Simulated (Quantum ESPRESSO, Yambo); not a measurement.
# CsSnBr3 (Pm-3m): changed settings of a GW run in Yambo

What do changed inputs do to GW on CsSnBr3 (Pm-3m)?

Main program and level: Yambo 5.3.0; PBE and many-body steps on it, plane waves.

### 1. Set-up

Symmetry: Pm-3m, No. 221, cubic system. Conventional cell: a = 5.796 Å, b = 5.796 Å, c = 5.796 Å, α = 90.00°, β = 90.00°, γ = 90.00°. Cs has 12 Br at 4.10 Å nearest. Nearest to Sn lie 6 Br at 2.90 Å. Nearest to Br lie 2 Sn at 2.90 Å and 4 Cs at 4.10 Å. Farther neighbours and most contacts between anions are not listed.

Coordinates:

```
Cs Sn Br
1.0
     5.79560    0.00000    0.00000
     0.00000    5.79560    0.00000
     0.00000    0.00000    5.79560
Cs Sn Br
1 1 3
Direct
  0.00000 0.00000 0.00000
  0.50000 0.50000 0.50000
  0.50000 0.00000 0.50000
  0.50000 0.50000 0.00000
  0.00000 0.50000 0.50000
```

The lattice is a measured one from papers, the positions are the Materials Project's; both are kept fixed. Spin-orbit coupling is left out unless a step names it.

### 2. Base

This step: Yambo 5.3.0; G0W0 on PBE, plane waves, norm-conserving pseudopotentials.

G0W0 replaces the xc potential by the self-energy, built once from these orbitals. Only a window of levels is corrected, while the sums run over the empty bands that the input names.

File gw1.in:

```
HF_and_locXC
gw0
dyson
ppa
em1d
rim_cut
RandQpts= 1000000
RandGvec= 1 RL
EXXRLvcs= 84 Ry
VXCRLvcs= 336 Ry
Chimod= "HARTREE"
% BndsRnXp
 1 | 161 |
%
NGsBlkXp= 7 Ry
% LongDrXp
 1 | 1 | 1 |
%
% GbndRnge
 1 | 161 |
%
DysSolver= "n"
ExtendOut
PPAPntXp= 27.21138 eV
% QPkrange
 10 | 10 | 40 | 43 |
 1 | 1 | 40 | 43 |
%
```

On the command line:

```console
OMP_NUM_THREADS=1 mpirun -n 16 yambo -F gw1.in -J gw1 -C gw1 > gw1.log
```

The log of the run:

```text
 Yambo, version 5.3.0

 [02] CORE Variables Setup
 =========================

  [... cell, symmetries and grids as in the set-up ...]

  [02.05] Energies & Occupations
  ==============================

  [X] === General ===
  [X] Electronic Temperature                        :  0.000000  0.000000 [eV K]
  [X] Bosonic    Temperature                        :  0.000000  0.000000 [eV K]
  [X] Finite Temperature mode                       : no
  [X] El. density                                   :  0.42123E+24 [cm-3]
  [X] Fermi Level                                   :  6.282058 [eV]

  [X] === Gaps and Widths ===
  [X] Conduction Band Min                           :  0.384442 [eV]
  [X] Valence Band Max                              :  0.000000 [eV]
  [X] Filled Bands                                  :   41
  [X] Empty Bands                                   :   42  161
  [X] Direct Gap                                    :  0.384442 [eV]
  [X] Direct Gap localized at k                     :  10
  [X] Indirect Gap                                  :  0.384442 [eV]
  [X] Indirect Gap between kpts                     :  10  10
  [X] Last valence band width                       :  3.034000 [eV]
  [X] 1st conduction band width                     :  2.426291 [eV]

 [03] Transferred momenta grid and indexing
 ==========================================

 IBZ Q-points                                      :  10
 BZ  Q-points                                      :   64

 K/Q-points units:
 rlu = crystal or reduced units; cc = cartesian coordinates; iku = interal k-units

 Q [ 1]         [rlu]:  0.000000  0.000000  0.000000
 Q [ 2]         [rlu]:  0.000000  0.000000  0.250000
 Q [ 3]         [rlu]:  0.000000  0.000000 -0.500000
 Q [ 4]         [rlu]:  0.000000  0.250000  0.250000
 Q [ 5]         [rlu]:  0.000000  0.250000 -0.500000
 Q [ 6]         [rlu]:  0.000000 -0.500000 -0.500000
 Q [ 7]         [rlu]:  0.250000  0.250000  0.250000
 Q [ 8]         [rlu]:  0.250000  0.250000 -0.500000
 Q [ 9]         [rlu]:  0.250000 -0.500000 -0.500000
 Q [10]         [rlu]: -0.500000 -0.500000 -0.500000

 [04] Coloumb potential Random Integration (RIM)
 ===============================================

  [04.01] RIM initialization
  ==========================

  * Diagonal components only detected *

  8 x (sBL volume)        :  0.023602 [a.u.]
  sBZ random points       :  1000000
  Points outside the sBZ  :   7992674
  RL volume               :  0.188820 [a.u.]
  Integrated volume       :  0.188993 [a.u.]

  [04.02] RIM integrals
  =====================

  Gamma point sphere radius             :  0.052032 [a.u.]
  Points outside the sphere             :   799758
  [Int_sBZ(q=0) 1/q^2]*(Vol_sBZ)^(-1/3) =:  7.677921
                                 should be <:  7.795600

  Summary of Coulomb integrals for non-metallic bands |Q|[au] RIM/Bare

  Q [1] 0.100000E-4 0.984904 * Q [2] 0.143424 1.050352
  Q [4] 0.202833 1.048056 * Q [7] 0.248418 1.034451
  Q [3] 0.286849 1.019613 * Q [5] 0.320706 1.017752
  Q [8] 0.351316 1.015471 * Q [6] 0.405665 1.012155
  Q [9] 0.430273 1.010963 * Q [10] 0.496836 1.008585

 [05] Dipoles
 ============

  [05.01] Setup: observables and procedures
  =========================================

  [WARNING] [x,Vnl] slows the Dipoles computation. To neglect it rename the ns.kb_pp file

 [06] Dynamic Dielectric Matrix (PPA)
 ====================================

 [SLK-Inversion]  Pools        :   4
 [SLK-Inversion]  BLACS grid   :  2  2

 [WR./gw1//ndb.pp]---------------------------------------------------------------
  Brillouin Zone Q/K grids (IBZ/BZ)                :   10   64   10   64
  RL vectors                                       :  20005 [WF]
  Coulomb cutoff potential                         : none
  Electronic Temperature                           :  0.000000 [K]
  Bosonic    Temperature                           :  0.000000 [K]
  PPA    diel. fun.  energies                      : Perdew, Burke & Ernzerhof(X)+Perdew, Burke & Ernzerhof(C)
[...]
X matrix size                                    :   461
  X band range                                     :    1  161
  X e/h energy range                               : -1.000000 -1.000000 [eV]
  X Time ordering                                  : R
  X Hxc Kernel                                     : HARTREE
  X Drude frequency                                :  0.000000  0.000000
  X poles                                          :  100.0000 [o/o]
  RL vectors in the sum                            :  20005
  [r,Vnl] included                                 : yes
  Field direction                                  :  0.577350E-5  0.577350E-5  0.577350E-5
  BZ energy Double Grid                            : no
  BZ energy DbGd points                            : 0
  BZ Q point size factor                           : -1.000000
  X Optical Averaged directions                    : none

 [07] Local Exchange-Correlation + Non-Local Fock
 ================================================

 [VXC] Plane waves :  136411
 [EXS] Plane waves :  17077

 QP @ state[ 1 ] K range:  1  1
 QP @ state[ 1 ] b range:   40   43
 QP @ state[ 2 ] K range:  10  10
 QP @ state[ 2 ] b range:   40   43

 [xc] Functional : Perdew, Burke & Ernzerhof(X)+Perdew, Burke & Ernzerhof(C)
 [xc] LIBXC used to calculate xc functional
  PP Number of Atomic Species                      :  3
  NLCC RL compoments                               :  136411
  PP Number of Atomic Species                      :  3
  NLCC RL compoments                               :  136411

 [xc] E_xc :  -58.48785 [Ha]
      E_xc :  -116.9757 [Ry]

  Local XC kind (lXC) : Perdew, Burke & Ernzerhof(X)+Perdew, Burke & Ernzerhof(C)
  Non-Local XC kind (nlXC) : Hartree-Fock

  Corrections @ K [1] :  [eV]
 <40|nlXC|40> = -19.36890 -0.25509E-17 <40|lXC|40> = -14.26484  0.14324E-23
 <41|nlXC|41> = -19.36890 -0.53659E-17 <41|lXC|41> = -14.26483  0.47204E-16
 <42|nlXC|42> = -3.207984 -0.36749E-18 <42|lXC|42> = -6.610888  0.94408E-16
 <43|nlXC|43> = -2.987309 -0.42070E-18 <43|lXC|43> = -6.603238 -0.11801E-16

  Corrections @ K [10] :  [eV]
 <40|nlXC|40> = -19.76682  0.13777E-16 <40|lXC|40> = -14.58912 -0.29503E-16
 <41|nlXC|41> = -17.39554  0.96800E-17 <41|lXC|41> = -15.65196  0.94408E-16
 <42|nlXC|42> = -7.372902 -0.15478E-17 <42|lXC|42> = -10.83703  0.70806E-16
 <43|nlXC|43> = -7.372879 -0.18360E-17 <43|lXC|43> = -10.83702 -0.14161E-15

  [07.01] Hartree-Fock occupations report
  =======================================

  [Hartree-Fock] === General ===
  [Hartree-Fock] Electronic Temperature             :  0.000000  0.000000 [eV K]
  [Hartree-Fock] Bosonic    Temperature             :  0.000000  0.000000 [eV K]
  [Hartree-Fock] Finite Temperature mode            : no
  [Hartree-Fock] El. density                        :  0.42123E+24 [cm-3]
  [Hartree-Fock] Fermi Level                        :  6.282058 [eV]

  [Hartree-Fock] === Gaps and Widths ===
  [Hartree-Fock] Conduction Band Min                :  0.666158 [eV]
  [Hartree-Fock] Valence Band Max                   : -0.836187 [eV]
  [Hartree-Fock] Filled Bands                       :   41
  [Hartree-Fock] Empty Bands                        :   42  161
  [Hartree-Fock] Direct Gap                         :  1.502345 [eV]
  [Hartree-Fock] Direct Gap localized at k          :   9
  [Hartree-Fock] Indirect Gap                       :  1.502345 [eV]
  [Hartree-Fock] Indirect Gap between kpts          :   9   9
  [Hartree-Fock] Last valence band width            :  7.301881 [eV]
  [Hartree-Fock] 1st conduction band width          :  4.858499 [eV]

 [08] Dyson equation: Newton solver
 ==================================

  [08.01] G0W0 (W PPA)
  ====================

  [  GW  ] Bands range     :    1  161
  [GW/PPA] G damping       :  0.100000 [eV]

  QP @ state[ 1 ] K range:  1  1
  QP @ state[ 1 ] b range:   40   43
  QP @ state[ 2 ] K range:  10  10
  QP @ state[ 2 ] b range:   40   43

   Sc/G bands                                       :    1  161
   Sc/G damping                                     :  0.100000 ev
   Sc bands terminator                              : no
   Sx RL components                                 :  17077

   QP @ state[ 1 ] K range                          :  1  1
   QP @ state[ 1 ] b range                          :   40   43
   QP @ state[ 2 ] K range                          :  10  10
   QP @ state[ 2 ] b range                          :   40   43
   GF energies kind                                 : Perdew, Burke & Ernzerhof(X)+Perdew, Burke & Ernzerhof(C)
   GF WF`s kind                                     : Perdew, Burke & Ernzerhof(X)+Perdew, Burke & Ernzerhof(C)
   Xs energies kind                                 : Perdew, Burke & Ernzerhof(X)+Perdew, Burke & Ernzerhof(C)
   Xs WF`s kind                                     : Perdew, Burke & Ernzerhof(X)+Perdew, Burke & Ernzerhof(C)

 [11] Game Over & Game summary
```

Wall time 4.4 min (16 MPI ranks of Arm Neoverse V2, shared host); peak memory 19 GiB.

Numbers from this step:

| Item | Value |
| --- | --- |
| G0W0 gap on the points computed | 1.396 eV |
| starting gap on the mesh | 0.3844 eV |
| k of the valence top | -0.5, -0.5, -0.5 |
| k of the conduction bottom | -0.5, -0.5, -0.5 |
| least direct G0W0 gap on the computed points | 1.396 eV |
| Z at the valence top | 0.7999 |
| Z at the conduction bottom | 0.8077 |

The gap on the mesh goes from 0.38 eV to 1.40 eV, a correction of +1.01 eV.

### 3. Pole fitted at another frequency

gw2.in, as its differences from gw1.in of step 2:

```diff
@@ -23,3 +23,3 @@
 ExtendOut
-PPAPntXp= 27.21138 eV
+PPAPntXp= 5 eV
 % QPkrange
```

On the command line:

```console
OMP_NUM_THREADS=1 mpirun -n 16 yambo -F gw2.in -J gw2 -C gw2 > gw2.log
```

The log of the run:

```text
 Yambo, version 5.3.0

 [02] CORE Variables Setup
 =========================

  [... cell, symmetries and grids as in the set-up ...]

  [02.05] Energies & Occupations
  ==============================

  [X] === General ===
  [X] Electronic Temperature                        :  0.000000  0.000000 [eV K]
  [X] Bosonic    Temperature                        :  0.000000  0.000000 [eV K]
  [X] Finite Temperature mode                       : no
  [X] El. density                                   :  0.42123E+24 [cm-3]
  [X] Fermi Level                                   :  6.282058 [eV]

  [X] === Gaps and Widths ===
  [X] Conduction Band Min                           :  0.384442 [eV]
  [X] Valence Band Max                              :  0.000000 [eV]
  [X] Filled Bands                                  :   41
  [X] Empty Bands                                   :   42  161
  [X] Direct Gap                                    :  0.384442 [eV]
  [X] Direct Gap localized at k                     :  10
  [X] Indirect Gap                                  :  0.384442 [eV]
  [X] Indirect Gap between kpts                     :  10  10
  [X] Last valence band width                       :  3.034000 [eV]
  [X] 1st conduction band width                     :  2.426291 [eV]

 [03] Transferred momenta grid and indexing
 ==========================================

 IBZ Q-points                                      :  10
 BZ  Q-points                                      :   64

 K/Q-points units:
 rlu = crystal or reduced units; cc = cartesian coordinates; iku = interal k-units

 Q [ 1]         [rlu]:  0.000000  0.000000  0.000000
 Q [ 2]         [rlu]:  0.000000  0.000000  0.250000
 Q [ 3]         [rlu]:  0.000000  0.000000 -0.500000
[...]
[Hartree-Fock] El. density                        :  0.42123E+24 [cm-3]
  [Hartree-Fock] Fermi Level                        :  6.282058 [eV]

  [Hartree-Fock] === Gaps and Widths ===
  [Hartree-Fock] Conduction Band Min                :  0.666158 [eV]
  [Hartree-Fock] Valence Band Max                   : -0.836187 [eV]
  [Hartree-Fock] Filled Bands                       :   41
  [Hartree-Fock] Empty Bands                        :   42  161
  [Hartree-Fock] Direct Gap                         :  1.502345 [eV]
  [Hartree-Fock] Direct Gap localized at k          :   9
  [Hartree-Fock] Indirect Gap                       :  1.502345 [eV]
  [Hartree-Fock] Indirect Gap between kpts          :   9   9
  [Hartree-Fock] Last valence band width            :  7.301881 [eV]
  [Hartree-Fock] 1st conduction band width          :  4.858499 [eV]

 [08] Dyson equation: Newton solver
 ==================================

  [08.01] G0W0 (W PPA)
  ====================

  [  GW  ] Bands range     :    1  161
  [GW/PPA] G damping       :  0.100000 [eV]

  QP @ state[ 1 ] K range:  1  1
  QP @ state[ 1 ] b range:   40   43
  QP @ state[ 2 ] K range:  10  10
  QP @ state[ 2 ] b range:   40   43

   Sc/G bands                                       :    1  161
   Sc/G damping                                     :  0.100000 ev
   Sc bands terminator                              : no
   Sx RL components                                 :  17077

   QP @ state[ 1 ] K range                          :  1  1
   QP @ state[ 1 ] b range                          :   40   43
   QP @ state[ 2 ] K range                          :  10  10
   QP @ state[ 2 ] b range                          :   40   43
   GF energies kind                                 : Perdew, Burke & Ernzerhof(X)+Perdew, Burke & Ernzerhof(C)
   GF WF`s kind                                     : Perdew, Burke & Ernzerhof(X)+Perdew, Burke & Ernzerhof(C)
   Xs energies kind                                 : Perdew, Burke & Ernzerhof(X)+Perdew, Burke & Ernzerhof(C)
   Xs WF`s kind                                     : Perdew, Burke & Ernzerhof(X)+Perdew, Burke & Ernzerhof(C)

 [11] Game Over & Game summary
```

Wall time 4.4 min (16 MPI ranks); peak memory 19 GiB; 70 min of CPU time.

This step gave:

```
G0W0 gap on the points computed              : 1.403 eV
starting gap on the mesh                     : 0.3844 eV
k of the valence top                         : -0.5, -0.5, -0.5
k of the conduction bottom                   : -0.5, -0.5, -0.5
least direct G0W0 gap on the computed points : 1.403 eV
Z at the valence top                         : 0.7466
Z at the conduction bottom                   : 0.7516
```

Against G0W0 in Yambo (4×4×4 mesh, 161 bands, screening to 95.2 eV, Godby-Needs plasmon pole), the gap moves by +0.007 eV.

### 4. Field direction

gw3.in, as its differences from gw2.in of step 3:

```diff
@@ -16,3 +16,3 @@
 % LongDrXp
- 1 | 1 | 1 |
+ 0 | 0 | 1 |
 %
@@ -23,3 +23,3 @@
 ExtendOut
-PPAPntXp= 5 eV
+PPAPntXp= 27.21138 eV
 % QPkrange
```

On the command line:

```console
OMP_NUM_THREADS=1 mpirun -n 16 yambo -F gw3.in -J gw3 -C gw3 > gw3.log
```

The log of the run:

```text
 Yambo, version 5.3.0

 [02] CORE Variables Setup
 =========================

  [... cell, symmetries and grids as in the set-up ...]

  [02.05] Energies & Occupations
  ==============================

  [X] === General ===
  [X] Electronic Temperature                        :  0.000000  0.000000 [eV K]
  [X] Bosonic    Temperature                        :  0.000000  0.000000 [eV K]
  [X] Finite Temperature mode                       : no
  [X] El. density                                   :  0.42123E+24 [cm-3]
[...]
QP @ state[ 1 ] b range                          :   40   43
   QP @ state[ 2 ] K range                          :  10  10
   QP @ state[ 2 ] b range                          :   40   43
   GF energies kind                                 : Perdew, Burke & Ernzerhof(X)+Perdew, Burke & Ernzerhof(C)
   GF WF`s kind                                     : Perdew, Burke & Ernzerhof(X)+Perdew, Burke & Ernzerhof(C)
   Xs energies kind                                 : Perdew, Burke & Ernzerhof(X)+Perdew, Burke & Ernzerhof(C)
   Xs WF`s kind                                     : Perdew, Burke & Ernzerhof(X)+Perdew, Burke & Ernzerhof(C)

 [11] Game Over & Game summary
```

The job ended after 4.4 min (16 MPI ranks; peak memory 19 GiB; 69 min of CPU time).

This step gave:

* G0W0 gap on the points computed: 1.396 eV
* starting gap on the mesh: 0.3844 eV
* k of the valence top: -0.5, -0.5, -0.5
* k of the conduction bottom: -0.5, -0.5, -0.5
* least direct G0W0 gap on the computed points: 1.396 eV

Against G0W0 in Yambo (4×4×4 mesh, 161 bands, screening to 95.2 eV, Godby-Needs plasmon pole), the gap moves by −0.0001 eV.

(Continued in part 2 of 3.)

[Paths, hosts, dates, memory and timing lines, banners, echoed tables and standing remarks are left out of the program output.]

[Logs are printed without paths, hosts, clocks, repeated set-up lines and the standing remarks that a program may print on its own settings, such as how far it seeks lower states.]

[Runs of the session that timed out or met a known fault of the program may be left out.]

[Hosts, paths, dates, database ids (printed as entryN), source tags and the programs' standing remarks are cut or masked in the printed files.]

[This study's Quantum ESPRESSO runs used version 7.5.]
